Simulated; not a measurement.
# Molecular dynamics of Zhiqinite (Fddd), TiSi2 (72 atoms)

Wanted: a short trajectory of Zhiqinite (Fddd), TiSi2 (72 atoms) with its pair distributions.

Calculated with an electronic-structure code; Kohn-Sham DFT, LDA, PAW (set soft_2), plane waves.

Report form: the programs' logs are mostly left out.

The database entry behind the starting cell is an old determination (1939), so it need not match the best structure at ambient conditions.

### 1. The starting structure

The cell holds 72 atoms: 24 Ti and 48 Si. Its edges and angles: a = 14.319 Å, b = 8.236 Å, c = 8.523 Å, α = 90.0°, β = 90.0°, γ = 90.0°. It derives from TiSi2 (Fddd), repeated 3×1×1. TiSi2, space group Fddd, structure from the Crystallography Open Database, 3 x 1 x 1 conventional cells; every coordinate displaced by a Gaussian of 0.06 Å.

### 2. Dynamics at 300 K

A Nosé–Hoover thermostat steers the temperature while disturbing the dynamics little. The time step is 2.0 fs.

Contents of input.yaml:

```yaml
crystal:
  lattice:
    - [14.319, 0.0, 0.0]
    - [0.0, 8.236, 0.0]
    - [0.0, 0.0, 8.523]
  atoms:
    - { symbol: Ti, position: [0.24474, 0.25387, 0.25648] }
    - { symbol: Ti, position: [0.08873, 0.75132, 0.2396] }
    - { symbol: Ti, position: [0.08211, 0.24631, 0.74464] }
    - { symbol: Ti, position: [0.2518, 0.7519, 0.7556] }
    - { symbol: Ti, position: [0.16381, 0.99635, 0.01276] }
    - { symbol: Ti, position: [0.99575, 0.4944, 0.00644] }
    - { symbol: Ti, position: [0.00027, 0.01297, 0.51401] }
    - { symbol: Ti, position: [0.16493, 0.51266, 0.49057] }
[... 60 atom lines left out ...]
    - { symbol: Si, position: [0.84041, 0.15312, 0.50178] }
    - { symbol: Si, position: [0.66985, 0.33199, 0.49447] }
    - { symbol: Si, position: [0.67009, 0.15759, 0.00556] }
    - { symbol: Si, position: [0.83518, 0.33147, 0.99769] }
kpoints:
  mp_grid: { grid: [1, 1, 1] }
hamiltonian:
  xc: lda
scf:
  occupations: { method: gaussian, width: 0.025 }
output:
  forces: true
md:
  timestep: 2.0
  n_steps: 80
  ensemble: nvt_nose_hoover
  temperature: 300
  initial_velocities: maxwell_boltzmann
  seed: 9982
```

On the command line:

```console
$ dft run input.yaml --threads 8 --pin off --max-ram 15872MiB --backend cpu --events-out ev --progress --plain --runs-dir out
```

It took 2.8 min on 8 threads of Arm Neoverse V2, shared host; peak memory 1.2 GiB; 20 min of CPU time.

The program notes that it switched symmetry off.

The trajectory, sampled:

```
time (fs)  T (K)  potential (meV/atom)  conserved (meV/atom)
      0.0    300                   0.0                  0.00
     10.0    344                  -5.6                 -0.03
     22.0    426                 -16.4                 -0.08
     32.0    385                 -11.8                 -0.07
     42.0    279                   1.0                 -0.02
     54.0    242                   5.1                 -0.01
     64.0    323                  -5.9                 -0.05
     74.0    389                 -14.9                 -0.08
     86.0    362                 -12.7                 -0.05
     96.0    329                  -9.6                 -0.04
    106.0    331                 -11.0                 -0.06
    118.0    318                 -10.7                 -0.06
    128.0    300                  -9.3                 -0.05
    138.0    303                 -10.7                 -0.06
    150.0    303                 -11.4                 -0.06
    160.0    290                 -10.4                 -0.05
```

Mean square displacement from the first frame to the last: Ti 0.018 Å², Si 0.022 Å².

Table of mean square displacement by time lag:

```
time lag (fs)  Si (Å²)  Ti (Å²)
          2.0   1.1e-4   7.5e-5
          4.0   4.4e-4   3.0e-4
          8.0  0.00173  0.00119
         10.0  0.00267  0.00184
         14.0  0.00511  0.00354
         18.0  0.00817  0.00569
         20.0  0.00988  0.00690
         24.0   0.0136  0.00952
         28.0   0.0175   0.0123
         30.0   0.0194   0.0137
         34.0   0.0233   0.0165
         36.0   0.0251   0.0178
         40.0   0.0286   0.0202
         44.0   0.0316   0.0223
         46.0   0.0329   0.0232
         50.0   0.0351   0.0247
         54.0   0.0368   0.0257
         56.0   0.0374   0.0260
         60.0   0.0381   0.0264
         62.0   0.0383   0.0264
         66.0   0.0383   0.0262
         70.0   0.0378   0.0257
         72.0   0.0375   0.0253
         76.0   0.0366   0.0245
         80.0   0.0355   0.0234
```

Over the second half of 160 fs the temperature averages 320 K, falling from about 352 to 300 K (means over the first and last quarter of that half). The conserved energy stays within 0.079 meV/atom, peak to peak. From first frame to last Si has the largest mean square displacement, 0.022 Å² at the end; the farthest move is 0.28 Å. The run spans 0.16 ps, too short for its means to be equilibrium values.

### 3. Local order late in the run

The g(r) is a mean over the second half.

Density 4.12 g/cm³, 13.96 Å³ an atom.

Mean of 15 frames. g(r), total and by pair (bins of 0.2 Å):

```
r (Å)  total  Si-Si  Si-Ti  Ti-Ti
 2.30   0.07   0.11   0.06   0.00
 2.50   2.85   2.12   4.30   0.00
 2.70   3.83   2.78   5.84   0.00
 2.90   1.13   0.95   1.58   0.06
 3.10   1.14   1.70   0.00   3.46
 3.30   0.99   1.49   0.00   2.96
 3.50   0.02   0.03   0.00   0.05
 3.70   0.00   0.00   0.00   0.00
 3.90   0.01   0.00   0.02   0.00
 4.10   1.07   0.76   1.64   0.00
 4.30   1.57   1.20   2.34   0.01
 4.50   1.25   1.26   1.35   0.78
 4.70   1.82   2.67   0.06   5.53
 4.90   1.25   1.85   0.00   3.89
 5.10   0.08   0.14   0.01   0.08
 5.30   0.92   0.69   1.37   0.00
 5.50   2.25   1.70   3.35   0.00
 5.70   0.89   0.68   1.31   0.07
 5.90   0.48   0.70   0.01   1.47
 6.10   0.15   0.22   0.03   0.36
 6.30   0.76   0.59   1.11   0.00
 6.50   1.77   1.48   2.33   0.70
 6.70   1.26   1.61   0.51   2.83
 6.90   0.32   0.49   0.01   0.91
 7.10   0.50   0.39   0.74   0.01
 7.30   2.43   1.85   3.53   0.35
 7.50   1.31   1.65   0.72   2.40
 7.70   0.66   0.94   0.05   1.89
```

### 4. Single point at the last frame

The last frame is solved once more, with the analyses that the dynamics left out.

Contents of input.yaml:

```yaml
crystal:
  lattice:
    - [14.319, 0.0, 0.0]
    - [0.0, 8.236, 0.0]
    - [0.0, 0.0, 8.523]
  atoms:
    - { symbol: Ti, position: [0.24445, 0.24669, 0.25513] }
    - { symbol: Ti, position: [0.08163, 0.74379, 0.24099] }
    - { symbol: Ti, position: [0.08504, 0.26262, 0.75092] }
    - { symbol: Ti, position: [0.252, 0.76005, 0.75516] }
    [... 62 atom lines left out ...]
    - { symbol: Si, position: [0.75322, 0.07334, 0.26388] }
    - { symbol: Si, position: [0.91885, 0.9056, 0.24419] }
    - { symbol: Si, position: [0.82209, 0.16499, 0.49695] }
    - { symbol: Si, position: [0.66628, 0.34053, 0.50742] }
    - { symbol: Si, position: [0.6656, 0.16286, 0.0023] }
    - { symbol: Si, position: [0.83207, 0.33672, 0.00254] }
kpoints:
  mp_grid: { grid: [1, 2, 2] }
hamiltonian:
  xc: lda
scf:
  occupations: { method: gaussian, width: 0.025 }
output:
  forces: true
  stress: true
  populations: true
  dos:
    method: { smearing: { sigma: 0.15 } }
    de: 0.1
    projected: { site_lists: { Si: [Si], Ti: [Ti] } }
  eigenvalues: true
  write_density: true
  write_potential: true
  volumetric_format: npy
  elf: true
```

Elapsed: 31 s, on 8 threads; peak memory 6.1 GiB; 4 min of CPU time.

Numbers from this run:

```yaml
free_energy: -88066.3607 eV
free_energy_per_atom: -1223.1439 eV/atom
scf_cycles: 7
pressure: -3.893 GPa
r_m_s_force_component: 0.5167 eV/Å
longest_force: 2.228 eV/Å
fermi_energy: 12.25 eV
levels_partly_filled_by_over_2_per_cent: 4
spilling_of_the_projection: 0.01066
```

Length of the force by element:

```
element  coordination  atoms  mean length of the force (eV/Å)  spread  least  most
     Si           all     48                            0.697   0.284  0.130  1.40
     Ti           all     24                             1.02   0.474  0.383  2.23
```

Löwdin charges by element (they lack the spilled electrons, 0.071 e an atom on average):

```
element  coordination  atoms  mean charge (e)  spread   least    most
     Si           all     48          -0.0732  0.0136  -0.104  -0.042
     Ti           all     24            0.360  0.0194   0.317   0.387
```

States in the cell by windows of 0.5 eV, zero at the Fermi level; the larger projections on atomic orbitals stand beside the total:

```
from (eV)  to (eV)  total  Ti d  Si p  Si s
      -10     -9.5    6.1   0.3   2.0   3.3
     -9.5       -9    4.2   0.2   1.5   2.0
       -9     -8.5    7.0   0.5   2.7   3.3
     -8.5       -8   11.9   1.1   4.2   5.8
       -8     -7.5    6.7   0.8   2.3   3.3
     -7.5       -7    9.8   1.0   3.9   4.1
       -7     -6.5    6.1   0.8   2.3   2.8
     -6.5       -6    5.9   0.9   1.6   3.1
       -6     -5.5   10.5   1.2   4.0   4.4
     -5.5       -5    8.1   1.0   4.5   2.2
       -5     -4.5   10.8   1.4   6.9   1.8
     -4.5       -4   11.8   1.7   7.5   1.4
       -4     -3.5   13.5   2.1   8.5   1.6
     -3.5       -3   14.6   2.8   8.7   2.0
       -3     -2.5   15.9   3.9   9.0   2.1
     -2.5       -2   21.0   5.5  12.7   1.7
       -2     -1.5   23.0   8.1  12.9   1.1
     -1.5       -1   29.6  14.0  13.1   1.1
       -1     -0.5   22.4  13.2   7.6   0.6
     -0.5        0   26.5  17.3   7.2   0.8
        0      0.5    7.7   4.8   2.1   0.4
      0.5        1   13.0   9.3   2.6   0.4
        1      1.5   21.2  15.1   3.5   1.2
      1.5        2   11.9   8.2   2.2   0.8
```

Between -26 and -10 eV lie 23 more states.

The stored curve holds about 288 of the 480 electrons; the rest, give or take the few that broadening carries across the Fermi level, lie in deeper levels below its range.

The levels nearest the highest filled one (over half full), pooled over k-points and spins:

```
level less the highest filled one (eV)  occupation
                               -0.0443           2
                               -0.0413           2
                               -0.0247        2.00
                               -0.0103        1.98
                               -0.0018        1.92
                                     0        1.90
                                0.0551       0.146
                                0.0636       0.053
                                0.0882       0.001
                                 0.104           0
                                 0.108           0
                                 0.143           0
```

ELF in the ab plane at fractional z = 0.000, with atoms of Ti and Si within 0.2 Å of it. It is the smooth field of the valence electrons, not physical close to the nuclei.

Ten even steps from '0' (0.06) to '9' (0.75), each cell a mean:
```
6762175572378777415757314666641374661377
5785136631697569722564137877873146622797
3588311113895348851111269744796211114884
5378544445874537854444579544597544445873
4577678986785457757898778543587789976774
8986788887689998668878878866887887886688
9866863458767876677434777899878744477668
3347954459742223587353786555568735378533
2125974369622321389535873111138853598411
7523787688326774169767851355215886786136
2741577775146136136777622766612677663165
0641577764146247125666413711722566652164
7623887886216773258778732756624887785147
3226964588411221488548951355227964598313
2247844368533334696335973122248844378522
7778843367568987785344875666668744367667
9987876786688898787557766899977865687689
4588789976774458878998767656886799976775
5378655545873537866665568444587667656873
3488411114885348842111379544697321125884
4696224421697578621453159845895135412796
7773166661367776314757327877872276751477
5541271172156665216406513666541460271256
```
Columns run along a (14.3 Å), rows up along b (8.2 Å). Atoms in or near the plane, at fractional coordinates: Ti at (0.17, 0.00), Ti at (0.00, 0.50), Si at (0.17, 0.66), Si at (0.00, 0.84), Si at (0.00, 0.17), Si at (0.16, 0.35), Ti at (0.50, 0.01), Ti at (0.34, 0.51), Si at (0.50, 0.67), Si at (0.33, 0.85), Si at (0.33, 0.18), Si at (0.49, 0.33), Ti at (0.84, 0.00), Ti at (0.67, 0.49) and more.

Valence density in the ab plane at fractional z = 0.000, with atoms of Ti and Si within 0.2 Å of it. It is the smooth field of the valence electrons, not physical close to the nuclei.

Ten steps, logarithmic in the rise over the least value, from '0' (0.07 × 1e0 e/Å³) to '9' (9.84 × 1e0 e/Å³), each cell a mean:
```
2222379974222222226898521222211489963222
2322246652233223223665322222221256642233
1232223322232123222232222322222223322232
0232222222232013221222223201232222222231
1232222222232223222222223211232222222222
3322233332223332222333222322322233322223
2222222123222222223212322232222321232222
2222320023222222223101322222222310132212
4322232223223442223212322222222322232223
7632233232236885222322222466422222222247
9852222222258997322222223799732222222369
9852222222258997322222224899842222221379
8742233222136775222222223799732222222258
5422332232123432223223222466422322232234
2222320122212222232112322233222320132222
2222321222222222232102222222222320132222
3322332322223332223223222233222332222223
2232222222222223222332222322322223322232
0132222212231013222222223201232222222231
1232222222232123222222223211232222222232
2332245542223222223565323322322246532232
2222378873222222225898522222222479863222
2222489984222222137999621222212589973222
```
Columns run along a (14.3 Å), rows up along b (8.2 Å). Atoms in or near the plane, at fractional coordinates: Ti at (0.17, 0.00), Ti at (0.00, 0.50), Si at (0.17, 0.66), Si at (0.00, 0.84), Si at (0.00, 0.17), Si at (0.16, 0.35), Ti at (0.50, 0.01), Ti at (0.34, 0.51), Si at (0.50, 0.67), Si at (0.33, 0.85), Si at (0.33, 0.18), Si at (0.49, 0.33), Ti at (0.84, 0.00), Ti at (0.67, 0.49) and more.

Mean Löwdin charges: Si -0.07, Ti +0.36 e (they miss 1.1 % of the electrons, so they add up to more than the cell's charge). Charges this small depend on the projection, at times even in sign. Within 0.4 eV of the Fermi level the largest share is Ti d (67 % of the projected weight).

A closer look about Ti50, which bears the longest force: 11 atoms, nearest first, numbered in the order of the input, with positions taken from that point.

```
atom      x      y      z  distance (Å)  Löwdin charge (e)     Fx     Fy  Fz (eV/Å)
Ti50   0.00   0.00   0.00          0.00               0.33  -1.94  -0.74      -0.80
Si64   1.21   0.61   2.00          2.42              -0.04  -0.57   0.30       0.60
Si61   1.02  -0.68  -2.19          2.51              -0.06   0.45  -0.30      -0.16
Si63  -1.33  -0.63   2.10          2.56              -0.08   0.10  -0.59      -0.36
Si62  -1.33   0.55  -2.17          2.60              -0.07   0.20   0.64      -0.29
Si68   2.28   1.26  -0.12          2.61              -0.06   0.02   0.38       0.22
Si67  -0.10   2.64   0.05          2.65              -0.09  -0.32   0.05      -1.16
Si57   2.32  -1.33   0.00          2.67              -0.07  -0.40  -0.52      -0.35
Si44  -2.48   1.23  -0.09          2.77              -0.06  -0.10   0.70       0.32
Si33  -2.51  -1.33  -0.11          2.84              -0.06   0.13  -0.50       0.50
Si58  -0.17  -2.85  -0.01          2.86              -0.07  -0.03   0.33      -0.54
```

### 5. Other settings

Changed here: crystal.symmetry.detect = false, magnetization.spin_polarized = true and starting moments = "other".

Contents of input.yaml:

```yaml
crystal:
  lattice:
    - [14.319, 0.0, 0.0]
    - [0.0, 8.236, 0.0]
    - [0.0, 0.0, 8.523]
  atoms:
    - { symbol: Ti, position: [0.24445, 0.24669, 0.25513], spin: -2.0 }
    - { symbol: Ti, position: [0.08163, 0.74379, 0.24099], spin: 0.5 }
    - { symbol: Ti, position: [0.08504, 0.26262, 0.75092], spin: 1.0 }
    - { symbol: Ti, position: [0.252, 0.76005, 0.75516], spin: -0.5 }
    [... 62 atom lines left out ...]
    - { symbol: Si, position: [0.75322, 0.07334, 0.26388], spin: -1.0 }
    - { symbol: Si, position: [0.91885, 0.9056, 0.24419], spin: 2.0 }
    - { symbol: Si, position: [0.82209, 0.16499, 0.49695], spin: 4.0 }
    - { symbol: Si, position: [0.66628, 0.34053, 0.50742], spin: 2.0 }
    - { symbol: Si, position: [0.6656, 0.16286, 0.0023], spin: 0.5 }
    - { symbol: Si, position: [0.83207, 0.33672, 0.00254], spin: -2.0 }
  symmetry: { detect: false }
kpoints:
  mp_grid: { grid: [1, 2, 2] }
hamiltonian:
  xc: lda
scf:
  occupations: { method: gaussian, width: 0.025 }
output:
  forces: true
  stress: true
  populations: true
  dos:
    method: { smearing: { sigma: 0.1 } }
    de: 0.1
    projected: { site_lists: { Si: [Si], Ti: [Ti] } }
  eigenvalues: true
magnetization:
  spin_polarized: true
```

Wall time 5 min (8 threads); peak memory 12 GiB.

The program notes that starting moments were not kept. Further notices: filled band counts differ across k points; given moment on shells.

Geometry and reference: those of the single point at the last frame.

Forces differ from those of the single point at the last frame by 0.011 meV/Å r.m.s., 0.0021 % of their size. It took 5 min and 13 cycles; the reference's time can't be set against it, since the two runs asked for unlike analyses.

### 6. Results

```yaml
mean_temperature_second_half: 320.3 K
temperature_swing_second_half: 23.59 K
slope_of_the_conserved_energy_against_time_by_least_squares: -0.164 meV/atom/ps
free_energy_per_atom: -1223.1439 eV/atom
density: 4.125 g/cm³
pressure: -3.893 GPa
r_m_s_force_component: 0.5167 eV/Å
wall_time_of_the_3_dft_runs: 8.3 min
```

**Reading.** Over the second half of 160 fs the temperature averages 320 K, falling from about 352 to 300 K (means over the first and last quarter of that half). The conserved energy stays within 0.079 meV/atom, peak to peak. The run spans 0.16 ps, too short for its means to be equilibrium values. 4 levels are partly filled, by over 2 % (on the run's k-points): at this level the cell shows no clear gap.

**Limits.** The dynamics ran on a 1×1×1 mesh and the single point on 1×2×2, so their forces and energies differ by that too. The pressure of -3.9 GPa is that of one thermal frame at a volume set beforehand, without the kinetic term.

[Logs are printed without paths, hosts, clocks, repeated set-up lines and the standing remarks that a program may print on its own settings, such as how far it seeks lower states.]

[Hosts, paths, dates, database ids (printed as entryN), source tags and the programs' standing remarks are cut or masked in the printed files.]
